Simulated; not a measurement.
**A convergence test on ZnSiAs2 (I-42d): wavefunction cutoff**

How far can the wavefunction cutoff be lowered for the gap of ZnSiAs2 (I-42d)?

Main program and level: unnamed code; DFT, LDA, plane waves, PAW; PAW set soft_1.

### 1. The structure

Symmetry: I-42d, No. 122, tetragonal system. Conventional cell: a = 5.607 Å, b = 5.607 Å, c = 10.939 Å, α = 90.00°, β = 90.00°, γ = 90.00°. Zn has 4 As at 2.45 Å nearest. Nearest to Si lie 4 As at 2.37 Å. Nearest to As lie 2 Si at 2.37 Å and 2 Zn at 2.45 Å. Farther neighbours are not listed.

The cell and positions are those that the Materials Project relaxed with its own functionals (PBE, PBE+U or r2SCAN), kept fixed.

### 2. Wavefunction cutoff: 190 eV

input.yaml

```yaml
crystal:
  lattice:
    - [-2.8034814401, 2.8034814401, 5.4693400406]
    - [2.8034814401, -2.8034814401, 5.4693400406]
    - [2.8034814401, 2.8034814401, -5.4693400406]
  atoms:
    - { symbol: Zn, position: [0.0, 0.0, 0.0] }
    - { symbol: Zn, position: [0.75, 0.25, 0.5] }
    - { symbol: Si, position: [0.5, 0.5, 0.0] }
    - { symbol: Si, position: [0.25, 0.75, 0.5] }
    - { symbol: As, position: [0.875, 0.86220828, 0.48720828] }
    - { symbol: As, position: [0.13779172, 0.625, 0.01279172] }
    - { symbol: As, position: [0.61220828, 0.125, 0.98720828] }
    - { symbol: As, position: [0.375, 0.38779172, 0.51279172] }
kpoints:
  mp_grid: { grid: [6, 6, 6] }
  band_path:
    path:
      - [0.0, 0.0, 0.0]
      - [0.0, 0.0, 0.5]
      - [0.25, 0.25, 0.25]
      - [0.0, 0.5, 0.0]
      - [0.5, 0.5, -0.5]
      - [0.3156849, 0.6843151, -0.3156849]
      - [-0.3156849, 0.3156849, 0.3156849]
      - [-0.1313698, 0.1313698, 0.5]
    npoints: 1
hamiltonian:
  xc: lda
  pseudopotentials: { kind: paw, paw: { folder: soft_1 }, xc_functional: pbe }
scf:
  occupations: { method: fermi_dirac, width: 0.02 }
  n_extra_bands: 6
  max_iter: 80
output:
  eigenvalues: true
basis:
  ecutwfc: 190.0
```

Launch:

```console
> dft run input.yaml --threads 3 --pin off --max-ram 92160MiB --backend cuda --events-out ev --progress --plain --runs-dir out --devices 1 --max-vram 13GiB
```

Numbers of over 12 decimals in the logs are rounded to 6 here.

Output:

```text
Warning: basis.ecutwfc = 190 eV is below the records' recommended 420 eV, and the density's cutoff is lower with it unless basis.ecutrho_ratio is high enough to keep the records' density cutoff: compare with a run at a higher cutoff
scf.n_extra_bands = 6 over 46 filled bands (N_el = 92.0): the run solves 52 bands
GPUs: using 1 of 1 available (devices: 1).
Engine: dft, x86_64-unknown-linux-gnu
Pseudopotentials: kind: paw
Pseudopotential: Zn, paw, valence charge 12, recommended cutoff 420 eV (normal), soft_1/Zn.paw
Pseudopotential: Si, paw, valence charge 4, recommended cutoff 420 eV (normal), soft_1/Si.paw
Pseudopotential: As, paw, valence charge 15, recommended cutoff 420 eV (normal), soft_1/As.paw
Functional definition: SPW92
  exchange = slater_x
  correlation = pw_c
device memory: the entry about to start is reckoned to put 1.8 GiB on a device that reports 67.7 GiB free (of which the cap on the GPU budget leaves the run 13.0 GiB)
GPU FFT provider: cuFFT
GPU libraries: cuBLAS 13.8.2, cuFFT 12.4.0, cuSOLVER 12.3.4
Crystal: 8 atoms, lattice volume = 171.945 Å³
Basis set: ecut = 190 eV, 1025 PW (Γ)
Bands: 52, of which v1, the nominal top of the filled ones, is band 46 counted from 1 (45 counted from 0)
Symmetry: 8 space group operations
Space group: I-42d (ITA 122), of the structure as read, at distance tolerance 5.6e-5 Å
k-points: 30 of 216 (time reversal used)
Non-local potential: Zn, projectors of the file, l = 0: 2, l = 1: 2, l = 2: 3, l = 3: 1
Non-local potential: Si, projectors of the file, l = 0: 2, l = 1: 2, l = 2: 1
Non-local potential: As, projectors of the file, l = 0: 2, l = 1: 2, l = 2: 3, l = 3: 1
PAW form: soft (Blöchl's): semilocal exchange-correlation on the pseudo side does not see the compensation charge
PAW frozen core: Zn, regenerated for the run's functional, and the local potential with it (the file was generated under x = pbe(κ = 0.804, μ = 0.219515), c = pbe(β = 0.066725))
PAW frozen core: Si, regenerated for the run's functional, and the local potential with it (the file was generated under x = pbe(κ = 0.804, μ = 0.219515), c = pbe(β = 0.066725))
PAW frozen core: As, regenerated for the run's functional, and the local potential with it (the file was generated under x = pbe(κ = 0.804, μ = 0.219515), c = pbe(β = 0.066725))
PAW one-centre angular grid: Zn, 590 points (default); XC on 64 Gauss nodes
PAW one-centre angular grid: Si, 110 points (default); XC on 64 Gauss nodes
PAW one-centre angular grid: As, 590 points (default); XC on 64 Gauss nodes
Initial density: superposition of atomic densities (chi_scale 0.1, normalization cell, long waves kept (reshape's long-wave potential 0.02 eV rms))
Initial wavefunctions: pseudopotential atomic-orbital guess
GPU buffer pool allocated for 32768 grid points (all kernels)
GPU transforms: local potential and band sums: pruned to the plane-wave sphere, on 32×32×32
Functional: x = slater, c = lda
SCF iter   1: F=—  HF=-26767.217930 eV  |F-HF|=—  |Δ(HF+E_count)|=         —  Δρ=4.48e-2  dr2=2.14e0  ethr=3.10e-3  ⟨swp⟩=6.7  Hψ=6030  notcnv=0
preconditioner: auto → Resta (q_TF=auto, 2.458 Å⁻¹)  ε∞=6.2  [insulator: Δε(μ)=0.980 eV  Ē_g=8.991 eV  σ=0.020 eV  W_gap=1.00  n_scr=36 (ndim 8)  ℏωp=20.4 eV  f_vac=0.023  D(μ)=0.00/eV (n_scr^D=0)  ε∞_Penn≈6.2]
SCF iter   2: F=—  HF=-26758.453278 eV  |F-HF|=—  |Δ(HF+E_count)|=    8.76e0  Δρ=3.77e-2  dr2=2.02e0  ethr=2.33e-3  ⟨swp⟩=2.1  Hψ=3394  notcnv=0  defer=30
SCF iter   3: F=—  HF=-26757.471680 eV  |F-HF|=—  |Δ(HF+E_count)|=   9.82e-1  Δρ=1.02e-2  dr2=2.78e-1  ethr=2.19e-3  ⟨swp⟩=2.0  Hψ=3391  notcnv=0  defer=30
SCF iter   4: F=—  HF=-26757.300960 eV  |F-HF|=—  |Δ(HF+E_count)|=   1.71e-1  Δρ=4.00e-3  dr2=4.28e-2  ethr=3.02e-4  ⟨swp⟩=2.6  Hψ=2704  notcnv=0  defer=30
SCF iter   5: F=—  HF=-26757.285392 eV  |F-HF|=—  |Δ(HF+E_count)|=   1.56e-2  Δρ=1.70e-3  dr2=4.42e-3  ethr=4.66e-5  ⟨swp⟩=2.3  Hψ=2383  notcnv=0  defer=30
SCF iter   6: F=—  HF=-26757.284896 eV  |F-HF|=—  |Δ(HF+E_count)|=   4.96e-4  Δρ=2.88e-4  dr2=1.78e-4  ethr=4.80e-6  ⟨swp⟩=2.0  Hψ=2635  notcnv=0  defer=30
SCF iter   7: F=—  HF=-26757.285083 eV  |F-HF|=—  |Δ(HF+E_count)|=   1.87e-4  Δρ=1.03e-4  dr2=1.06e-5  ethr=1.94e-7  ⟨swp⟩=2.2  Hψ=2098  notcnv=0  defer=30
SCF iter   8: F=—  HF=-26757.285215 eV  |F-HF|=—  |Δ(HF+E_count)|=   1.32e-4  Δρ=7.70e-6  dr2=1.09e-7  ethr=1.15e-8  ⟨swp⟩=2.0  Hψ=2190  notcnv=0  defer=30
SCF iter   9: F=-26757.285215 eV  HF=-26757.285215 eV  |F-HF|=5.20e-9  |Δ(HF+E_count)|=   7.26e-8  Δρ=3.20e-6  dr2=1.54e-8  ethr=1.09e-10  ⟨swp⟩=7.5  Hψ=4305  notcnv=0
SCF 1 converged in 9 iterations: F = -26757.285215 eV  dr2 = 1.54e-8
[...]
device memory: the entry about to start is reckoned to put 1.7 GiB on a device that reports 65.0 GiB free (of which the cap on the GPU budget leaves the run 13.0 GiB)
NSCF: frozen V_eff on 8 k-points
SCF converged after 9 iterations
Free energy (F): -26757.285215 eV
Harris-Foulkes:  -26757.285215 eV  (|F-HF|=5.20e-9)
Internal energy: -26757.285215 eV  (E = F + TS)
E sigma→0 (E₀):  -26757.285215 eV
Fermi energy:    7.546512 eV
--- Per-component energies (eV) ---
  E_band       = -1283.828665
  E_kinetic    = 810.950827
  E_local      = -13369.125704  (includes V_loc(G=0)·N_el)
  E_nonlocal   = 441.081002
  E_hartree    = 6650.462246
  E_xc         = -550.220497
  E_vxc        = -497.346060  (∫ρ·V_xc dr)
  E_paw        = -12638.379059  (= ΣΔE_a)
  E_vpaw       = -1970.166209  (= ΣTr[D̂ρ^β])
  E_aug_tail   = -0.153004  (compensation charges beyond the density's cutoff)
  E_ewald      = -8113.484890
  E_core_change = 11.583865  (= ΣΔE_core)
  E_smearing   = -0.000000  (= −TS)
  E_closure    = -0.000000  (closes the sum)
  Σ components = -26757.285215   (vs F -26757.285215, Δ=0.00e0)
--- Band table (eV; the first three rows and the last of 30) ---
  k-point 0: bands = [... 42 lower, 4.8794, 6.9957, 6.9957, 7.1125, 7.9804, 8.3800, 8.9564, 10.3682, ... 2 higher]
  k-point 1: bands = [... 42 lower, 4.9900, 5.4837, 6.4840, 6.9216, 8.7778, 9.1087, 10.1434, 10.3293, ... 2 higher]
  k-point 2: bands = [... 42 lower, 5.4125, 5.4641, 6.0990, 6.7177, 9.1497, 9.2834, 9.6527, 10.4087, ... 2 higher]
  k-point 29: bands = [... 42 lower, 5.2643, 5.2643, 6.0513, 6.0513, 8.5216, 8.5216, 8.7039, 8.7039, ... 2 higher]
```

Wall time 7.3 s (1 × NVIDIA H100 80GB HBM3 (shared by 6 runs) with 3 threads of AMD EPYC 7R13 (Zen 3), shared host); peak memory 0.89 GiB.

Numbers from this step:

```yaml
gap: 0.8678 eV
valence_top_at: Γ
conduction_bottom_at: Γ
least_direct_gap: 0.8678 eV
```

The gap is direct, at Γ.

### 3. Wavefunction cutoff: 290 eV

input.yaml: that of step 2 with these lines changed.

```diff
@@ -31,3 +31,3 @@
 scf:
-  occupations: { method: fermi_dirac, width: 0.02 }
+  occupations: { method: fixed }
   n_extra_bands: 6
@@ -37,2 +37,2 @@
 basis:
-  ecutwfc: 190.0
+  ecutwfc: 290.0
```

Output:

```text
[...]
GPUs: using 1 of 1 available (devices: 1).
[...]
GPU FFT provider: cuFFT
GPU libraries: cuBLAS 13.8.2, cuFFT 12.4.0, cuSOLVER 12.3.4
Crystal: 8 atoms, lattice volume = 171.945 Å³
Basis set: ecut = 290 eV, 1927 PW (Γ)
Bands: 52, of which v1, the nominal top of the filled ones, is band 46 counted from 1 (45 counted from 0)
Symmetry: 8 space group operations
[...]
--- Band table (eV; the first three rows and the last of 30) ---
  k-point 0: bands = [... 42 lower, 4.9628, 7.2302, 7.2302, 7.3632, 8.3044, 8.4391, 9.0143, 10.3111, ... 2 higher]
  k-point 1: bands = [... 42 lower, 5.1647, 5.6433, 6.6739, 7.1421, 8.8435, 9.3402, 10.1503, 10.4146, ... 2 higher]
  k-point 2: bands = [... 42 lower, 5.5149, 5.6227, 6.2559, 6.9040, 9.2682, 9.4554, 9.7019, 10.5123, ... 2 higher]
  k-point 29: bands = [... 42 lower, 5.4293, 5.4293, 6.1664, 6.1664, 8.6091, 8.6091, 8.7947, 8.7947, ... 2 higher]
[key lines of the parts left out:]
SCF converged after 9 iterations
Free energy (F): -26805.137163 eV
Fermi energy:    7.363224 eV
```

It took 9.2 s on 1 × NVIDIA H100 80GB HBM3 (shared by 6 runs) with 3 threads; peak memory 0.91 GiB.

Numbers from this step:

| Item | Value |
| --- | --- |
| gap | 0.9411 eV |
| valence top at | Γ |
| conduction bottom at | Γ |
| least direct gap | 0.9411 eV |

The gap is 0.941 eV, +0.073 eV from the run before at this level.

### 4. Wavefunction cutoff: 420 eV (the default)

input.yaml, the sections that differ from step 3:

```yaml
kpoints:
  mp_grid: { grid: [6, 6, 6] }
  band_path:
    path:
      - [[0.0, 0.0, 0.0], [0.0, 0.0, 0.5], [0.25, 0.25, 0.25], [0.0, 0.5, 0.0], [0.0, 0.0, 0.0], [0.5, 0.5, -0.5], [0.3156849, 0.6843151, -0.3156849]]
      - [[-0.3156849, 0.3156849, 0.3156849], [0.0, 0.0, 0.0]]
      - [[0.0, 0.0, 0.5], [-0.1313698, 0.1313698, 0.5]]
      - [[0.5, 0.5, -0.1313698], [0.5, 0.5, -0.5]]
    npoints: 10
scf:
  occupations: { method: fermi_dirac, width: 0.02 }
  n_extra_bands: 6
output:
  eigenvalues: true
  write_density: true
  write_potential: true
  elf: true
  volumetric_format: npy
# crystal, hamiltonian: as in step 3
# basis: removed
```

Output:

```text
[...]
GPUs: using 1 of 1 available (devices: 1).
[...]
GPU FFT provider: cuFFT
GPU libraries: cuBLAS 13.8.2, cuFFT 12.4.0, cuSOLVER 12.3.4
Crystal: 8 atoms, lattice volume = 171.945 Å³
Basis set: ecut = 420 eV, 3387 PW (Γ)
Bands: 52, of which v1, the nominal top of the filled ones, is band 46 counted from 1 (45 counted from 0)
Symmetry: 8 space group operations
[...]
--- Band table (eV; the first three rows and the last of 30) ---
  k-point 0: bands = [... 42 lower, 4.9623, 7.2385, 7.2385, 7.3706, 8.3118, 8.4414, 9.0090, 10.3086, ... 2 higher]
  k-point 1: bands = [... 42 lower, 5.1708, 5.6474, 6.6810, 7.1483, 8.8436, 9.3442, 10.1480, 10.4132, ... 2 higher]
  k-point 2: bands = [... 42 lower, 5.5160, 5.6281, 6.2610, 6.9080, 9.2706, 9.4579, 9.6996, 10.5090, ... 2 higher]
  k-point 29: bands = [... 42 lower, 5.4363, 5.4363, 6.1679, 6.1679, 8.6108, 8.6108, 8.7937, 8.7937, ... 2 higher]
[key lines of the parts left out:]
SCF converged after 9 iterations
Free energy (F): -26805.925030 eV
Fermi energy:    7.841203 eV
```

Wall time 10 s (1 × NVIDIA H100 80GB HBM3 (shared by 6 runs) with 3 threads); peak memory 1 GiB.

This step gave:

| Quantity | Value |
| --- | --- |
| gap | 0.9412 eV |
| valence top at | Γ |
| conduction bottom at | Γ |
| least direct gap | 0.9412 eV |

The gap is 0.941 eV, as in the run before at this level.

### 5. Wavefunction cutoff: 630 eV

input.yaml, the sections that differ from step 4:

```yaml
kpoints:
  mp_grid: { grid: [6, 6, 6] }
  band_path:
    path:
      - [0.0, 0.0, 0.0]
      - [0.0, 0.0, 0.5]
      - [0.25, 0.25, 0.25]
      - [0.0, 0.5, 0.0]
      - [0.5, 0.5, -0.5]
      - [0.3156849, 0.6843151, -0.3156849]
      - [-0.3156849, 0.3156849, 0.3156849]
      - [-0.1313698, 0.1313698, 0.5]
    npoints: 1
scf:
  occupations: { method: fixed }
  n_extra_bands: 6
  max_iter: 80
output:
  eigenvalues: true
basis:
  ecutwfc: 630.0
# crystal, hamiltonian: as in step 4
```

Output:

```text
[...]
GPUs: using 1 of 1 available (devices: 1).
[...]
GPU FFT provider: cuFFT
GPU libraries: cuBLAS 13.8.2, cuFFT 12.4.0, cuSOLVER 12.3.4
Crystal: 8 atoms, lattice volume = 171.945 Å³
Basis set: ecut = 630 eV, 6211 PW (Γ)
Bands: 52, of which v1, the nominal top of the filled ones, is band 46 counted from 1 (45 counted from 0)
Symmetry: 8 space group operations
[...]
--- Band table (eV; the first three rows and the last of 30) ---
  k-point 0: bands = [... 42 lower, 4.9620, 7.2380, 7.2380, 7.3701, 8.3115, 8.4408, 9.0084, 10.3081, ... 2 higher]
  k-point 1: bands = [... 42 lower, 5.1704, 5.6470, 6.6805, 7.1479, 8.8430, 9.3438, 10.1475, 10.4126, ... 2 higher]
  k-point 2: bands = [... 42 lower, 5.5157, 5.6277, 6.2606, 6.9076, 9.2700, 9.4574, 9.6991, 10.5086, ... 2 higher]
  k-point 29: bands = [... 42 lower, 5.4359, 5.4359, 6.1675, 6.1675, 8.6102, 8.6102, 8.7931, 8.7931, ... 2 higher]
[key lines of the parts left out:]
SCF converged after 9 iterations
Free energy (F): -26805.934483 eV
Fermi energy:    7.370084 eV
```

Run time: 12 s. Hardware: 1 × NVIDIA H100 80GB HBM3 (shared by 6 runs) with 3 threads; peak memory 1 GiB.

This step gave:

| Item | Value |
| --- | --- |
| gap | 0.9414 eV |
| valence top at | Γ |
| conduction bottom at | Γ |
| least direct gap | 0.9414 eV |

The gap is 0.941 eV, as in the run before at this level.

### 6. The series

Differences are against the last row; a negative gap means that bands overlap, and a run with a band path holds that path's time. Times are wall times on 1 × NVIDIA H100 80GB HBM3 (shared by 6 runs) with 3 threads of AMD EPYC 7R13 (Zen 3), shared host, good to a factor of about two.

```csv
wavefunction cutoff,gap (eV),direct gap (eV),gap error (eV),energy error (meV/atom),irreducible k,time
190 eV,0.868,0.868,−0.074,+6081.2,30,7.3 s
290 eV,0.941,0.941,−0.0003,+99.7,30,9.2 s
420 eV,0.941,0.941,−0.0002,+1.2,30,10 s
630 eV,0.941,0.941,+0.000,+0.0,30,12 s
```

### 7. Summary of results

```
190 eV : 0.868 eV
290 eV : 0.941 eV
420 eV : 0.941 eV
630 eV : 0.941 eV
```

In words: The gap holds to 0.02 eV from 290 eV on. At 190 eV the gap is off by −0.074 eV and the energy by +6081 meV/atom.

[Paths, hosts, dates, memory and timing lines, banners, echoed tables and standing remarks are left out of the program output.]

[Logs are printed without paths, hosts, clocks, repeated set-up lines and the standing remarks that a program may print on its own settings, such as how far it seeks lower states.]

[Runs of the session that timed out or met a known fault of the program may be left out.]

[Cells called generated may have been cut or substituted from an entry of the Crystallography Open Database or the Materials Project.]

[Hosts, paths, dates, database ids (printed as entryN), source tags and the programs' standing remarks are cut or masked in the printed files.]
